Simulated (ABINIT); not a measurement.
An input for ABINIT 10.8.3 (GaS (P6_3/mmc)):

```
acell 3*1.0 Angstrom
rprim 
  3.585000000019 -0.000000000004 0.000000000000
  -1.792500000006 3.104701072586 0.000000000000
  0.000000000000 0.000000000000 15.500000000000
ntypat 2
znucl 31 16
natom 8
typat 1 1 1 1 2 2 2 2
xred 
  0.333333333333 0.666666666667 0.170000000000
  0.666666666667 0.333333333333 0.670000000000
  0.333333333333 0.666666666667 0.330000000000
  0.666666666667 0.333333333333 0.830000000000
  0.333333333333 0.666666666667 0.600000000000
  0.666666666667 0.333333333333 0.100000000000
  0.333333333333 0.666666666667 0.900000000000
  0.666666666667 0.333333333333 0.400000000000
pp_dirpath "pseudos"
pseudos "Ga.upf, S.upf"
ecut 45
ngkpt 3 3 1
nshiftk 1
shiftk 0 0 0
kptopt 1
chksymbreak 0
istwfk *1
occopt 1
irdwfk 1
optdriver 4
nband 135
gwcalctyp 0
ecutsigx 45
symsigma 1
nkptgw 1
kptgw 
  0.0000000000 0.0000000000 0.0000000000
bdgw 
  52 56
ecuteps 3.2
irdscr 1
ppmodel 1
fftgw 31
indata_prefix "in"
outdata_prefix "out"
tmpdata_prefix "tmp"
```

```sh
OMP_NUM_THREADS=1 mpirun -n 4 abinit run.abi > log
```

How long will it take on 4 MPI ranks of Intel Xeon Platinum 8259CL at 2.50GHz (Skylake/Cascade Lake), shared host, and how much memory?

It took 33 s; on shared hardware allow 17 s to 66 s. Peak host memory was 2.2 GiB.

[Paths, hosts, dates, memory and timing lines, banners, echoed tables and standing remarks are left out of the program output.]

[Logs are printed without paths, hosts, clocks, repeated set-up lines and the standing remarks that a program may print on its own settings, such as how far it seeks lower states.]

[Runs of the session that timed out or met a known fault of the program may be left out.]

[Hosts, paths, dates, database ids (printed as entryN), source tags and the programs' standing remarks are cut or masked in the printed files.]

[G0W0 gaps are taken among the corrected bands and points alone; a level outside them can change the order at an edge.]

[Where the unnamed code stands beside ABINIT at settings called matched, ABINIT's density can come from a denser mesh and the files from another edition; pairs whose starting gaps differed by over 0.03 eV were left out, so agreement reads better than it is.]
